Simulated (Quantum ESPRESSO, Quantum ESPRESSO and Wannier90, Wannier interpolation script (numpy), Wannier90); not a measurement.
**Turning the moments of VRu**

Aim: see how the Hall vector of VRu follows the direction of the moments.

Calculated with Quantum ESPRESSO and Wannier90; PBE, plane waves, spinors with spin–orbit coupling; Wannier interpolation.

Most raw output is cut from this account.

## Step 1: The starting structure

Symmetry: P4/mmm, No. 123, tetragonal system. The conventional cell has a = 2.944 Å, b = 2.944 Å, c = 3.126 Å, α = 90.00°, β = 90.00°, γ = 90.00°. Nearest to V lie 8 Ru at 2.60 Å. Nearest to Ru lie 8 V at 2.60 Å. Farther neighbours are not listed.

Structure file:

```cif
data_structure
_symmetry_space_group_name_H-M 'P 1'
_symmetry_Int_Tables_number 1
_cell_length_a 2.9440
_cell_length_b 2.9440
_cell_length_c 3.1260
_cell_angle_alpha 90.000
_cell_angle_beta 90.000
_cell_angle_gamma 90.000
_cell_volume 27.09
loop_
_atom_site_label
_atom_site_type_symbol
_atom_site_fract_x
_atom_site_fract_y
_atom_site_fract_z
_atom_site_occupancy
V1 V 0.50000 0.50000 0.50000 1
Ru2 Ru 0.00000 0.00000 0.00000 1
```

The cell is taken from the Crystallography Open Database. 

## Step 2: The state with spin–orbit coupling, Quantum ESPRESSO

Without spin–orbit coupling the anomalous Hall conductivity of a collinear magnet vanishes, so the run uses two-component states. It also sets the energy scale for the windows of the Wannier step. With the coupling on, the direction of the moments lowers the symmetry and decides which components may be finite.

Starting order: parallel moments, majority spin along (0.00, 0.00, 1.00).

Contents of scf.in:

```
&control
  calculation = 'scf', prefix = 'w', outdir = './tmp', pseudo_dir = './pseudo'
/
&system
  ibrav = 0, nat = 2, ntyp = 2
  ecutwfc = 71
  occupations = 'smearing', smearing = 'fd', degauss = 0.003675
  nbnd = 55
  noncolin = .true., lspinorb = .true.
  starting_magnetization(1) = 0.173, angle1(1) = 0.0000, angle2(1) = 0.0000
  starting_magnetization(2) = 0.141, angle1(2) = 0.0000, angle2(2) = 0.0000
/
&electrons
  conv_thr = 1e-09, mixing_beta = 0.4, mixing_mode = 'plain', electron_maxstep = 100
/
CELL_PARAMETERS angstrom
 2.94400000 0.00000000 0.00000000
 0.00000000 2.94400000 0.00000000
 0.00000000 0.00000000 3.12600000
ATOMIC_SPECIES
 V 1.0 V.upf
 Ru 1.0 Ru.upf
ATOMIC_POSITIONS crystal
 V 0.50000000 0.50000000 0.50000000
 Ru 0.00000000 0.00000000 0.00000000
K_POINTS automatic
 7 7 7 0 0 0
```

The run is started by

```
OMP_NUM_THREADS=1 mpirun -n 4 pw.x -nk 4 -in scf.in > scf.out
```

Run time: 34 s. Hardware: 4 MPI ranks of Intel Xeon Platinum 8488C (Sapphire Rapids), shared host.

Read from the output:

- Fermi energy: 20.77 eV
- magnetization: 0, 0, 0.37 μB
- absolute magnetization: 0.46 μB

The largest moment ends at 0.36 μB, far under the largest typed one.

## Step 3: States on the Wannier mesh

This interface needs every point of a uniform mesh, without symmetry, and many empty states for the outer window.

Contents of nscf.in:

```
&control
  calculation = 'nscf', prefix = 'w', outdir = './tmp', pseudo_dir = './pseudo', verbosity = 'low'
/
&system
  ibrav = 0, nat = 2, ntyp = 2
  ecutwfc = 71
  occupations = 'smearing', smearing = 'fd', degauss = 0.003675
  nbnd = 90
  noncolin = .true., lspinorb = .true.
  starting_magnetization(1) = 0.173, angle1(1) = 0.0000, angle2(1) = 0.0000
  starting_magnetization(2) = 0.141, angle1(2) = 0.0000, angle2(2) = 0.0000
  nosym = .true., noinv = .true.
/
&electrons
  conv_thr = 1e-09, mixing_beta = 0.4, mixing_mode = 'plain', electron_maxstep = 100, diago_full_acc = .true.
/
CELL_PARAMETERS angstrom
 2.94400000 0.00000000 0.00000000
 0.00000000 2.94400000 0.00000000
 0.00000000 0.00000000 3.12600000
ATOMIC_SPECIES
 V 1.0 V.upf
 Ru 1.0 Ru.upf
ATOMIC_POSITIONS crystal
 V 0.50000000 0.50000000 0.50000000
 Ru 0.00000000 0.00000000 0.00000000
K_POINTS crystal
125
 0.0000000000 0.0000000000 0.0000000000 0.00800000
 0.0000000000 0.0000000000 0.2000000000 0.00800000
 0.0000000000 0.0000000000 0.4000000000 0.00800000
 ... (the rest of the uniform mesh)
```

The run is started by

```
OMP_NUM_THREADS=1 mpirun -n 4 pw.x -nk 4 -in nscf.in > nscf.out
```

It took 83 s on 4 MPI ranks.

## Step 4: The interface to Wannier90

Overlaps between neighbouring points give spreads and the position operator; the spin matrices serve the spin current.

Contents of pw2wan.in:

```
&inputpp
  outdir = './tmp', prefix = 'w', seedname = 'w'
  write_mmn = .true., write_amn = .true., write_spn = .true., spn_formatted = .true.
/
```

The run is started by

```
OMP_NUM_THREADS=1 mpirun -n 4 pw2wannier90.x -in pw2wan.in > pw2wannier90.out
```

Wall time 24 s (4 MPI ranks).

## Step 5: Wannier90

The subspace is chosen for smoothness across the zone with the frozen states kept; with no localisation steps the functions are the projections of the trial orbitals on that subspace.

Contents of w.win:

```
num_wann = 36
num_bands = 74
exclude_bands = 1-16
dis_win_max = 67.69
dis_froz_max = 23.77
dis_num_iter = 100
dis_conv_tol = 1e-7
dis_mix_ratio = 0.8
num_iter = 0
conv_tol = 1e-6
conv_window = 4
num_print_cycles = 50
guiding_centres = true
spinors = true
spn_formatted = true
write_u_matrices = true
begin projections
f=0.500000,0.500000,0.500000:s;p;d
f=0.000000,0.000000,0.000000:s;p;d
end projections
begin unit_cell_cart
ang
 2.94400000 0.00000000 0.00000000
 0.00000000 2.94400000 0.00000000
 0.00000000 0.00000000 3.12600000
end unit_cell_cart
begin atoms_frac
V 0.50000000 0.50000000 0.50000000
Ru 0.00000000 0.00000000 0.00000000
end atoms_frac
mp_grid = 5 5 5
begin kpoints
 0.0000000000 0.0000000000 0.0000000000
 0.0000000000 0.0000000000 0.2000000000
 0.0000000000 0.0000000000 0.4000000000
 ... (the rest of the uniform mesh)
end kpoints
```

The run is started by

```
OMP_NUM_THREADS=1 mpirun -n 4 wannier90.x w > wannier90.out
```

Numbers from this step:

| Item | Value |
| --- | --- |
| gauge-invariant spread | 26.22 Å² |
| diagonal spread | 3.83e-5 Å² |
| off-diagonal spread | 19.20 Å² |
| total spread | 45.42 Å² |

## Step 6: Sums over the zone

Now the model is summed over the zone. Several meshes show the convergence; the finer ones use the symmetry of the state to skip equivalent points.

A script takes Wannier90's subspace and gauge as they are, with no iterations of its own, and reads the exact spin matrices. Pairs of states closer than 0.02 eV are damped in the spin and orbital sums (the key broadening serves the optics alone). Meshes are rounded to multiples of the Wannier mesh, and the results are averaged over the point group, which imposes its zeros and equalities. The key l_leaves_out drops the listed p shells from the orbital operator. Vectors are given as (σ_yz, σ_zx, σ_xy). The axis is that of the majority spin, which the programs print as a positive magnetization (up less down electrons); the magnetic moment of electrons points against their spin, so papers that count along it give the other sign.

Contents of berry.in:

```
seed = w
model = wannier90
reduce_mesh = true
fermi_energy = 20.77499
temperature = 100
threads = 4
electrons = 13
moments = 0.000 0.000 0.362  0.000 -0.000 -0.032
meshes = 35 35 35  70 70 70  105 105 105
outer_window = 12.63 67.69
frozen_window = 12.63 23.77
l_leaves_out = 2 5  # p shells of the metals
broadening = 0.2
plane = -0.5 -0.5 -0.0  1 0 0  0 1 0
plane_points = 61
node_window = 0.2
node_mesh = 14
```

The run is started by

```
python berry.py berry.in
```

Elapsed: 2.8 min, on 4 threads; peak memory 0.59 GiB; 10 min of CPU time.

The model could not be held against a path, so its sums are not taken as properties.

This step gave:

```yaml
least_singular_value_of_the_projections: 0.1158
```

## Step 7: Self-consistent run, Quantum ESPRESSO

The moments are set along another axis, and the chain is run anew.

Starting order: parallel moments, majority spin along (1.00, 0.00, 0.00).

Edit scf.in of step 2 so:

```diff
@@ -9,4 +9,4 @@
   noncolin = .true., lspinorb = .true.
-  starting_magnetization(1) = 0.173, angle1(1) = 0.0000, angle2(1) = 0.0000
-  starting_magnetization(2) = 0.141, angle1(2) = 0.0000, angle2(2) = 0.0000
+  starting_magnetization(1) = 0.173, angle1(1) = 90.0000, angle2(1) = 0.0000
+  starting_magnetization(2) = 0.141, angle1(2) = 90.0000, angle2(2) = 0.0000
 /
```

The run is started by

```
OMP_NUM_THREADS=1 mpirun -n 4 pw.x -nk 4 -in scf.in > scf.out
```

Run time: 50 s. Hardware: 4 MPI ranks; 3.3 min of CPU time.

Read from the output:

```yaml
fermi_energy: 20.78 eV
magnetization: 0.37, 0, 0 μB
absolute_magnetization: 0.45 μB
```

The largest moment ends at 0.36 μB, far under the largest typed one.

## Step 8: Wannier90

Wannier90 is run for this member, with no localisation steps.

Edit w.win of step 5 so:

```diff
@@ -4,3 +4,3 @@
 dis_win_max = 67.69
-dis_froz_max = 23.77
+dis_froz_max = 23.78
 dis_num_iter = 100
```

The run is started by

```
OMP_NUM_THREADS=1 mpirun -n 4 wannier90.x w > wannier90.out
```

This step gave:

- gauge-invariant spread: 26.22 Å²
- diagonal spread: 3.85e-5 Å²
- off-diagonal spread: 19.20 Å²
- total spread: 45.42 Å²

## Step 9: Berry-phase sums

The same sums are made on Wannier90's model.

Contents of berry.in:

```
seed = w
model = wannier90
reduce_mesh = true
fermi_energy = 20.77518
temperature = 100
threads = 4
electrons = 13
moments = 0.360 -0.000 0.000  -0.031 0.000 -0.000
meshes = 25 25 25  55 55 55  85 85 85
outer_window = 12.63 67.69
frozen_window = 12.63 23.78
l_leaves_out = 2 5  # p shells of the metals
broadening = 0.2
plane = -0.5 -0.5 -0.0  1 0 0  0 1 0
plane_points = 61
node_window = 0.2
node_mesh = 14
```

The run is started by

```
python berry.py berry.in
```

It took 2.3 min on 4 threads; peak memory 0.6 GiB; 8 min of CPU time.

The model could not be held against a path, so its sums are not taken as properties.

Read from the output:

| Property | Result |
| --- | --- |
| least singular value of the projections | 0.1158 |

## Step 10: Outcome

* comparison: none obtained

What this shows: Fewer than two runs gave values that stand (spin along (0.00, 0.00, 1.00): the model could not be checked on a path and spin along (1.00, 0.00, 0.00): the model could not be checked on a path), so the series gives no comparison.

[Logs and program files are shortened in this print: banners, set-up blocks, solver, clock and traceback lines can be left out without a mark of their own.]

[Logs are printed without paths, hosts, clocks, repeated set-up lines and the standing remarks that a program may print on its own settings, such as how far it seeks lower states.]

[Hosts, paths, dates, database ids (printed as entryN), source tags and the programs' standing remarks are cut or masked in the printed files.]

[Where a cell is said to come from a database of computed structures, the database is the Materials Project.]

[Lattice constants of own cells that a recipe calls measured were typed without a cited source.]

[This study's Quantum ESPRESSO runs used version 7.5.]
